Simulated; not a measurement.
# How fast states decay through H4BrN

Aim: the decay constants that govern tunnelling through H4BrN.

Program: an electronic-structure code. Level of theory: PBE DFT, plane waves, PAW files, in the first sound run; inputs show where later runs differ. Results are calculated unless marked as measured.

**1. Set-up**

It takes space group P-43m (No. 215, cubic). Conventional cell: a = 4.000 Å, b = 4.000 Å, c = 4.000 Å, α = 90.00°, β = 90.00°, γ = 90.00°. Nearest to H lie 1 N at 1.03 Å. Nearest to Br lie 4 H at 2.43 Å. Nearest to N lie 4 H at 1.03 Å. Farther neighbours and most contacts between anions are not listed.

Structure file:

```cif
data_structure
_symmetry_space_group_name_H-M 'P 1'
_symmetry_Int_Tables_number 1
_cell_length_a 4.0001
_cell_length_b 4.0001
_cell_length_c 4.0001
_cell_angle_alpha 90.000
_cell_angle_beta 90.000
_cell_angle_gamma 90.000
_cell_volume 64.00
loop_
_atom_site_label
_atom_site_type_symbol
_atom_site_fract_x
_atom_site_fract_y
_atom_site_fract_z
_atom_site_occupancy
H1 H 0.14921 0.14921 0.85079 1
H2 H 0.14921 0.85079 0.14921 1
H3 H 0.85079 0.14921 0.14921 1
H4 H 0.85079 0.85079 0.85079 1
Br5 Br 0.50000 0.50000 0.50000 1
N6 N 0.00000 0.00000 0.00000 1
```

**2. The bulk crystal and its band edges**

The energy window and the wavevectors of the next steps follow from the band edges, so these are searched first, off the mesh as well.

Contents of input.yaml:

```yaml
crystal:
  lattice:
    - [4.00009576, 0.0, 0.0]
    - [0.0, 4.00009576, 0.0]
    - [0.0, 0.0, 4.00009576]
  atoms:
    - { symbol: H, position: [0.14920963, 0.14920963, 0.85079037] }
    - { symbol: H, position: [0.14920963, 0.85079037, 0.14920963] }
    - { symbol: H, position: [0.85079037, 0.14920963, 0.14920963] }
    - { symbol: H, position: [0.85079037, 0.85079037, 0.85079037] }
    - { symbol: Br, position: [0.5, 0.5, 0.5] }
    - { symbol: "N", position: [0.0, 0.0, 0.0] }
kpoints:
  mp_grid: { grid: [6, 6, 6] }
  band_path: { path: [VBM, CBM], npoints: 30 }
scf:
  occupations: { method: fixed }
hamiltonian:
  xc: pbe
output:
  eigenvalues: true
```

Command:

```
dft run input.yaml --threads 2 --pin off --max-ram 4096MiB --backend cpu --events-out ev --progress --plain --runs-dir out
```

Numbers of over 12 decimals in the logs are rounded to 6 here.

Output:

```text
Engine: dft, x86_64-unknown-linux-gnu
Pseudopotentials: kind: paw
Pseudopotential: H, paw, valence charge 1, recommended cutoff 420 eV (normal), H.paw
Pseudopotential: Br, paw, valence charge 7, recommended cutoff 420 eV (normal), Br.paw
Pseudopotential: N, paw, valence charge 5, recommended cutoff 420 eV (normal), N.paw
Functional definition: PBE
  parameter kappa = 0.804
  parameter beta = 0.066725
  exchange = pbe_x(kappa = kappa, mu = beta*pi^2/3)
  correlation = pbe_c(beta = beta)
Crystal: 6 atoms, lattice volume = 64.005 Å³
Basis set: ecut = 420 eV, 1237 PW (Γ)
Bands: 14, of which v1, the nominal top of the filled ones, is band 8 counted from 1 (7 counted from 0)
Symmetry: 24 space group operations
Space group: P-43m (ITA 215), of the structure as read, at distance tolerance 4.0e-5 Å
k-points: 20 of 216 (time reversal used)
Non-local potential: H, projectors of the file, l = 0: 2, l = 1: 1
Non-local potential: Br, projectors of the file, l = 0: 2, l = 1: 2, l = 2: 2
Non-local potential: N, projectors of the file, l = 0: 2, l = 1: 2, l = 2: 1
PAW form: soft (Blöchl's): semilocal exchange-correlation on the pseudo side does not see the compensation charge
PAW one-centre angular grid: H, 110 points (default); XC on 64 Gauss nodes
PAW one-centre angular grid: Br, 110 points (default); XC on 64 Gauss nodes
PAW one-centre angular grid: N, 110 points (default); XC on 64 Gauss nodes
Initial density: superposition of atomic densities (neutral atoms: chi_scale 0, normalization atom), corrected by the library's trained network
Initial wavefunctions: pseudopotential atomic-orbital guess
Functional: x = pbe(κ = 0.804, μ = 0.219515), c = pbe(β = 0.066725)
SCF iter   1: F=—  HF=-3233.848426 eV  |F-HF|=—  |Δ(HF+E_count)|=         —  Δρ=7.05e-4  dr2=1.96e-4  ethr=1.77e-3  ⟨swp⟩=5.3  Hψ=1336  notcnv=0  defer=74
preconditioner: auto → none  [insulator: Δε(μ)=4.208 eV  Ē_g=15.509 eV  n_scr=6 (ndim 8)  ℏωp=18.6 eV  f_vac=0.000  ε∞_Penn≈2.4]
SCF iter   2: F=—  HF=-3233.847560 eV  |F-HF|=—  |Δ(HF+E_count)|=   8.66e-4  Δρ=2.95e-4  dr2=2.50e-5  ethr=1.23e-6  ⟨swp⟩=3.2  Hψ=758  notcnv=0  defer=75
SCF iter   3: F=—  HF=-3233.846936 eV  |F-HF|=—  |Δ(HF+E_count)|=   6.24e-4  Δρ=1.07e-4  dr2=5.07e-6  ethr=1.56e-7  ⟨swp⟩=2.0  Hψ=454  notcnv=0  defer=75
SCF iter   4: F=—  HF=-3233.846931 eV  |F-HF|=—  |Δ(HF+E_count)|=   4.82e-6  Δρ=4.80e-5  dr2=1.48e-6  ethr=3.17e-8  ⟨swp⟩=2.0  Hψ=393  notcnv=0  defer=75
iter 5 did not close the SCF: its close was put off for the readings that it lacked (scf_convergence_deferred on its scf_iter line)
SCF iter   5: F=-3233.846931 eV  HF=-3233.846931 eV  |F-HF|=1.71e-8  |Δ(HF+E_count)|=   7.16e-8  Δρ=1.11e-5  dr2=3.73e-8  ethr=9.23e-9  ⟨swp⟩=2.2  Hψ=417  notcnv=0  defer=75
SCF iter   6: F=-3233.846931 eV  HF=-3233.846931 eV  |F-HF|=2.00e-10  |Δ(HF+E_count)|=   1.15e-8  Δρ=1.55e-6  dr2=1.15e-9  ethr=2.33e-10  ⟨swp⟩=7.5  Hψ=1560  notcnv=0
SCF 1 converged in 6 iterations: F = -3233.846931 eV  dr2 = 1.15e-9
  greatest PAW one-centre occupation: 0.914 electrons in one spin orbital (limit 2), on the Br atom at site 4 (counted from 0), in its partial waves of l = 0
NSCF: frozen V_eff on 20 k-points
NSCF: frozen V_eff on 20 k-points
[...]
SCF converged after 6 iterations
Free energy (F): -3233.846931 eV
Harris-Foulkes:  -3233.846931 eV  (|F-HF|=2.00e-10)
Internal energy: -3233.846931 eV  (E = F + TS)
E sigma→0 (E₀):  -3233.846931 eV
Fermi energy:    1.151331 eV
--- Per-component energies (eV) ---
  E_band       = -93.887821
  E_kinetic    = 321.030152
  E_local      = -638.117223  (includes V_loc(G=0)·N_el)
  E_nonlocal   = 123.050941
  E_hartree    = 180.050283
  E_xc         = -359.890718
  E_vxc        = -225.418260  (∫ρ·V_xc dr)
  E_paw        = -2377.068286  (= ΣΔE_a)
  E_vpaw       = -34.528856  (= ΣTr[D̂ρ^β])
  E_aug_tail   = -0.004828  (compensation charges beyond the density's cutoff)
  E_ewald      = -482.897253
  E_smearing   = -0.000000  (= −TS)
  E_closure    = -0.000000  (closes the sum)
  Σ components = -3233.846931   (vs F -3233.846931, Δ=0.00e0)
--- Band table (eV; the first three rows and the last of 20) ---
  k-point 0: bands = [... 4 lower, -6.4272, 1.0764, 1.0764, 1.0764, 5.3663, 8.1309, 8.1309, 10.8589, ... 2 higher]
  k-point 1: bands = [... 4 lower, -6.4076, 0.5108, 1.0452, 1.0452, 6.0237, 8.3837, 8.7554, 10.7473, ... 2 higher]
  k-point 2: bands = [... 4 lower, -6.3667, -0.3483, 0.9804, 0.9804, 7.2852, 9.1363, 9.6417, 10.6276, ... 2 higher]
  k-point 19: bands = [... 4 lower, -6.6468, -0.2831, -0.2831, -0.2831, 9.0446, 9.0446, 9.0446, 11.3320, ... 2 higher]
```

Run time: 12 s. Hardware: 2 threads of AMD EPYC 7R43, shared host; peak memory 0.33 GiB.

Reading the cycles: dr2 is the Hartree energy of the density residual (eV), the measure of convergence; HF is the Harris–Foulkes estimate of the energy, which meets the free energy F at convergence.

Numbers from this step:

```
free energy         : -3233.8469 eV
Fermi energy        : 1.151 eV
gap on the k-mesh   : 4.215 eV
gap on path         : 4.215 eV, by band count; negative where bands overlap
direct gap on path  : 4.290 eV
edge places on path : 0, 1.111 1/A along the path
```

The electronic bands at the labelled points (eV, zero at the Fermi level (highest filled level under fixed occupations); v1 is the highest filled band, c1 the lowest empty one):

```csv
point,v4,v3,v2,v1,c1,c2,c3
VBM,-7.40,-1.04,-1.04,0.00,5.65,6.56,8.03
halfway,-7.47,-1.12,-0.64,-0.12,6.02,7.74,8.75
CBM,-7.58,-0.07,-0.07,-0.07,4.21,6.98,6.98
```

The electronic bands as a text plot (rows in eV, shown from -8.0 to 7.0 only; labels by their first letter):

```
    6.7 |++++++++++++++++                                       +
    6.0 |     ++++++++++++++++++++++++++++
    5.4 |+++++                            +++++++
    4.8 |                                        ++++++++
    4.2 |                                                ++++++++
    3.6 |
    2.9 |
    2.3 |
    1.7 |
    1.1 |
    0.4 |
   -0.2 |********************************************************
   -0.8 |********************************************
   -1.4 |          *******************
   -2.0 |
   -2.7 |
   -3.3 |
   -3.9 |
   -4.5 |
   -5.2 |
   -5.8 |
   -6.4 |
   -7.0 |
   -7.6 |********************************************************
         V                                                      C
```

The searched edges give 4.21 eV, as on the mesh.

**3. Complex bands**

This step: PBE DFT, plane waves, PAW files; complex bands by layer matching along the plane's normal.

The same crystal is laid in a cell whose first two vectors span the (001) plane (indices of the standard conventional cell, whose axes can be ordered otherwise than in the bulk input). At fixed energy and wavevector in the plane the solver finds all kz, real and complex. A few wavevectors are listed, (0, 0), (0, -0.5) and (-0.5, -0.5) in units of the plane's reciprocal vectors; the slowest state needn't be among them.

Contents of input.yaml:

```yaml
crystal:
  lattice:
    - [4.00009576, 0.0, 0.0]
    - [0.0, 4.00009576, 0.0]
    - [0.0, 0.0, 4.00009576]
  atoms:
    - { symbol: H, position: [0.85079037, 0.85079037, 0.85079037] }
    - { symbol: H, position: [0.85079037, 0.14920963, 0.14920963] }
    - { symbol: H, position: [0.14920963, 0.85079037, 0.14920963] }
    - { symbol: H, position: [0.14920963, 0.14920963, 0.85079037] }
    - { symbol: Br, position: [0.5, 0.5, 0.5] }
    - { symbol: "N", position: [0.0, 0.0, 0.0] }
kpoints:
  mp_grid: { grid: [6, 6, 6] }
scf:
  occupations: { method: fixed }
hamiltonian:
  xc: pbe
output:
  eigenvalues: true
  transmission:
    leads: [[0, 0]]
    kpoints: [[0.0, 0.0], [0.0, -0.5], [-0.5, -0.5]]
    e_range: [-1.0, 5.21]
    de: 0.12
```

Output:

```text
[...]
Crystal: 6 atoms, lattice volume = 64.005 Å³
Basis set: ecut = 420 eV, 1237 PW (Γ)
Bands: 14, of which v1, the nominal top of the filled ones, is band 8 counted from 1 (7 counted from 0)
Symmetry: 24 space group operations
[...]
k-points: 20 of 216 (time reversal used)
[...]
SCF iter   1: F=—  HF=-3233.848408 eV  |F-HF|=—  |Δ(HF+E_count)|=         —  Δρ=7.09e-4  dr2=1.98e-4  ethr=1.77e-3  ⟨swp⟩=5.2  Hψ=1331  notcnv=0  defer=74
[...]
SCF iter   6: F=-3233.846931 eV  HF=-3233.846931 eV  |F-HF|=2.01e-10  |Δ(HF+E_count)|=   1.00e-8  Δρ=1.58e-6  dr2=1.18e-9  ethr=2.42e-10  ⟨swp⟩=7.5  Hψ=1542  notcnv=0
SCF 1 converged in 6 iterations: F = -3233.846931 eV  dr2 = 1.18e-9
[...]
transmission: 6 of 18 steps passed
transmission: 12 of 18 steps passed
transmission: 18 of 18 steps passed
SCF converged after 6 iterations
Free energy (F): -3233.846931 eV
[...]
Internal energy: -3233.846931 eV  (E = F + TS)
E sigma→0 (E₀):  -3233.846931 eV
Fermi energy:    1.151331 eV
[...]
--- Band table (eV; the first three rows and the last of 20) ---
  k-point 0: bands = [... 4 lower, -6.4272, 1.0764, 1.0764, 1.0764, 5.3663, 8.1309, 8.1309, 10.8589, ... 2 higher]
  k-point 1: bands = [... 4 lower, -6.4076, 0.5108, 1.0452, 1.0452, 6.0237, 8.3837, 8.7554, 10.7473, ... 2 higher]
  k-point 2: bands = [... 4 lower, -6.3667, -0.3483, 0.9804, 0.9804, 7.2852, 9.1363, 9.6417, 10.6276, ... 2 higher]
  k-point 19: bands = [... 4 lower, -6.6468, -0.2831, -0.2831, -0.2831, 9.0446, 9.0446, 9.0446, 11.3320, ... 2 higher]
--- Transmission ---
  basis      : 137 plane waves across, 6 finite elements along
  points     : 3, as listed
  energies   : 52 from -1.000000 to 5.120000 eV about the Fermi level, 0.120000 eV apart; the leads are filled to 2.107470 eV, and channels, transmission and decay are at 2.120000 eV
  crystal 0  : H4N1Br1, at the sites [0, 0], period 4.0001 Å: whole cells are its period
    offset         : up to 0.0000 Å between an atom of the period and one for which it stands
    channels       : 0.000000e0 a spin
    conductance    : none, the energies end too early or step too widely for 300 K: set another output.transmission.e_range or a lower de, or, where they end at an eighth of basis.ecutwfc, a higher one
    slowest decay  : 0.2957 /Å at (0.0000, 0.0000)
```

The job ended after 60 s (2 threads; peak memory 0.42 GiB; 44 s of CPU time).

This step gave:

```
level to which the leads are filled                       : 2.107 eV from the Fermi level
decay constant at the filling level, zone centre          : 0.2957 Å⁻¹
decay constant at the filling level, slowest listed point : 0.2957 Å⁻¹
```

K parallel (0, 0); values up to 1.5 1/Å, a degenerate pair printed once or twice; energies at which all values exceed this have no row. Im kz of the slowest decaying states against energy, zero at the highest filled level on the SCF mesh:

```csv
energy (eV),decay 1 (Å⁻¹),decay 2 (Å⁻¹),decay 3 (Å⁻¹),decay 4 (Å⁻¹)
-1.00,0.760,0.833,1.38,1.46
-0.76,0.690,0.826,1.35,1.44
-0.52,0.582,0.818,1.31,1.42
-0.28,0.339,0.339,0.809,1.27
-0.04,0.0579,0.259,0.800,1.22
0.20,0.155,0.632,0.79,1.16
0.44,0.202,0.779,0.841,1.06
0.68,0.234,0.768,0.981,1.30
0.92,0.257,0.756,1.000,1.27
1.16,0.273,0.743,1.01,1.25
1.40,0.285,0.730,1.02,1.22
1.64,0.292,0.716,1.02,1.20
1.88,0.295,0.700,1.02,1.17
2.24,0.295,0.676,1.02,1.13
2.48,0.290,0.659,1.02,1.10
2.72,0.281,0.641,1.01,1.07
2.96,0.269,0.622,1.01,1.04
3.20,0.252,0.602,1.00,1.01
3.44,0.229,0.581,0.975,0.993
3.68,0.198,0.559,0.942,0.984
3.92,0.152,0.537,0.907,0.974
4.16,0.0676,0.514,0.871,0.963
4.40,0.490,0.833,0.951,1.37
4.64,0.465,0.794,0.939,1.34
4.88,0.440,0.752,0.925,1.30
5.12,0.414,0.708,0.911,1.27
```

K parallel (0, -0.5); values up to 1.5 1/Å, a degenerate pair printed once or twice; energies at which all values exceed this have no row. Im kz of the slowest decaying states against energy, zero at the highest filled level on the SCF mesh:

```csv
energy (eV),decay 1 (Å⁻¹),decay 2 (Å⁻¹),decay 3 (Å⁻¹),decay 4 (Å⁻¹)
-1.00,0.0984,0.753,1.02,1.08
-0.76,0.255,0.659,1.02,1.07
-0.52,0.328,0.530,1.02,1.06
-0.28,0.287,0.372,1.01,1.04
-0.04,0.187,0.386,1.01,1.03
0.20,0.276,0.417,1.00,1.02
0.44,0.330,0.494,0.993,1.01
0.68,0.368,0.538,0.984,0.992
0.92,0.395,0.568,0.975,0.980
1.16,0.417,0.572,0.604,0.964
1.40,0.433,0.557,0.648,0.952
1.64,0.445,0.551,0.671,0.939
1.88,0.455,0.546,0.687,0.925
2.24,0.464,0.536,0.701,0.903
2.48,0.468,0.527,0.705,0.886
2.72,0.470,0.517,0.707,0.869
2.96,0.470,0.504,0.705,0.850
3.20,0.469,0.489,0.702,0.830
3.44,0.466,0.472,0.697,0.808
3.68,0.453,0.463,0.690,0.785
3.92,0.431,0.457,0.681,0.761
4.16,0.405,0.451,0.670,0.734
4.40,0.376,0.443,0.658,0.705
4.64,0.343,0.434,0.644,0.674
4.88,0.303,0.424,0.629,0.639
5.12,0.255,0.412,0.601,0.611
```

K parallel (-0.5, -0.5); values up to 1.5 1/Å, a degenerate pair printed once or twice; energies at which all values exceed this have no row. Im kz of the slowest decaying states against energy, zero at the highest filled level on the SCF mesh:

```csv
energy (eV),decay 1 (Å⁻¹),decay 2 (Å⁻¹),decay 3 (Å⁻¹),decay 4 (Å⁻¹)
-1.000,0.149,0.776,-,-
-0.520,0.494,0.494,0.763,1.48
-0.040,0.631,0.747,1.42,1.42
0.440,0.222,0.725,0.728,1.36
1.040,0.309,0.700,0.822,1.27
1.520,0.346,0.674,0.905,1.17
2.000,0.368,0.643,1.03,-
2.480,0.379,0.608,1.01,-
2.960,0.383,0.567,0.988,-
3.440,0.381,0.519,0.964,-
4.040,0.374,0.441,0.927,0.927
4.520,0.362,0.893,-,-
5.000,0.301,0.855,-,-
```

At the listed wavevectors the last open channel is at -0.04 eV and the next at +4.28 eV on the grid. At +2.12 eV, the grid energy nearest the filling level (the middle of the gap on the SCF mesh), the slowest state at the listed wavevectors decays with κ = 0.296 Å⁻¹, its amplitude falling by e over 3.4 Å. Through 1 nm of this crystal that state's transmission falls by exp(−2 × 0.296 Å⁻¹ × 10 Å) = 0.0027.

**4. Decay over the two-dimensional zone**

The listed points could miss the slowest state, so one energy near mid-gap is solved on a mesh of 10×10.

input.yaml: that of step 3 with these lines changed.

```diff
@@ -20,6 +20,2 @@
   eigenvalues: true
-  transmission:
-    leads: [[0, 0]]
-    kpoints: [[0.0, 0.0], [0.0, -0.5], [-0.5, -0.5]]
-    e_range: [-1.0, 5.21]
-    de: 0.12
+  transmission: { leads: [[0, 0]], kmesh: [10, 10], e_range: [2.11, 2.12], de: 0.05 }
```

Output:

```text
[...]
Crystal: 6 atoms, lattice volume = 64.005 Å³
Basis set: ecut = 420 eV, 1237 PW (Γ)
Bands: 14, of which v1, the nominal top of the filled ones, is band 8 counted from 1 (7 counted from 0)
Symmetry: 24 space group operations
[...]
k-points: 20 of 216 (time reversal used)
[...]
SCF iter   1: F=—  HF=-3233.848408 eV  |F-HF|=—  |Δ(HF+E_count)|=         —  Δρ=7.09e-4  dr2=1.98e-4  ethr=1.77e-3  ⟨swp⟩=5.2  Hψ=1331  notcnv=0  defer=74
[...]
SCF iter   6: F=-3233.846931 eV  HF=-3233.846931 eV  |F-HF|=2.01e-10  |Δ(HF+E_count)|=   1.00e-8  Δρ=1.58e-6  dr2=1.18e-9  ethr=2.42e-10  ⟨swp⟩=7.5  Hψ=1542  notcnv=0
SCF 1 converged in 6 iterations: F = -3233.846931 eV  dr2 = 1.18e-9
[...]
transmission: 36 of 186 steps passed
transmission: 54 of 186 steps passed
[...]
transmission: 186 of 186 steps passed
SCF converged after 6 iterations
Free energy (F): -3233.846931 eV
[...]
Internal energy: -3233.846931 eV  (E = F + TS)
E sigma→0 (E₀):  -3233.846931 eV
Fermi energy:    1.151331 eV
[...]
--- Band table (eV; the first three rows and the last of 20) ---
  k-point 0: bands = [... 4 lower, -6.4272, 1.0764, 1.0764, 1.0764, 5.3663, 8.1309, 8.1309, 10.8589, ... 2 higher]
  k-point 1: bands = [... 4 lower, -6.4076, 0.5108, 1.0452, 1.0452, 6.0237, 8.3837, 8.7554, 10.7473, ... 2 higher]
  k-point 2: bands = [... 4 lower, -6.3667, -0.3483, 0.9804, 0.9804, 7.2852, 9.1363, 9.6417, 10.6276, ... 2 higher]
  k-point 19: bands = [... 4 lower, -6.6468, -0.2831, -0.2831, -0.2831, 9.0446, 9.0446, 9.0446, 11.3320, ... 2 higher]
--- Transmission ---
  basis      : 137 plane waves across, 6 finite elements along
  points     : 31, standing for a mesh of 10 x 10
  energies   : 1 from 2.110000 to 2.110000 eV about the Fermi level; the leads are filled to 2.107470 eV, and channels, transmission and decay are at 2.110000 eV
  crystal 0  : H4N1Br1, at the sites [0, 0], period 4.0001 Å: whole cells are its period
[...]
channels       : 0.000000e0 a spin
    conductance    : none, crystal 0 has no channel at the energies, or these end too early or step too widely for 300 K: set another output.transmission.e_range or a lower de, or, where they end at an eighth of basis.ecutwfc, a higher one
    slowest decay  : 0.2958 /Å at (0.0000, 0.0000)
```

Elapsed: 28 s, on 2 threads; peak memory 0.4 GiB; 33 s of CPU time.

This step gave:

| Property | Result |
| --- | --- |
| least decay constant on the mesh | 0.2958 Å⁻¹ |

Slowest decay constant (1/Å; 0 where a channel is open) over k1 and k2. At 2.1100 eV from the Fermi level.

Ten even steps from '_' (0.296) to '@' (0.461):
```
++++**##%%@@%%##**++
********######******
%%##**++======++**##
@@%%##==::..::==##%%
@@@@##==..__..==##@@
@@%%##==::..::==##%%
%%##**++======++**##
********######******
++++**##%%@@%%##**++
==++**%%@@@@@@%%**++
```
Columns: k1 (b1) from -0.5 to 0.4; rows upwards: k2 (b2) from -0.5 to 0.4.

The least value on the mesh is 0.296 Å⁻¹ at +2.11 eV. At that energy the listed points give about 0.296 Å⁻¹ by interpolation, so the mesh holds no clearly slower state.

[end of part 1 of 2]

[Logs are printed without paths, hosts, clocks, repeated set-up lines and the standing remarks that a program may print on its own settings, such as how far it seeks lower states.]

[Hosts, paths, dates, database ids (printed as entryN), source tags and the programs' standing remarks are cut or masked in the printed files.]
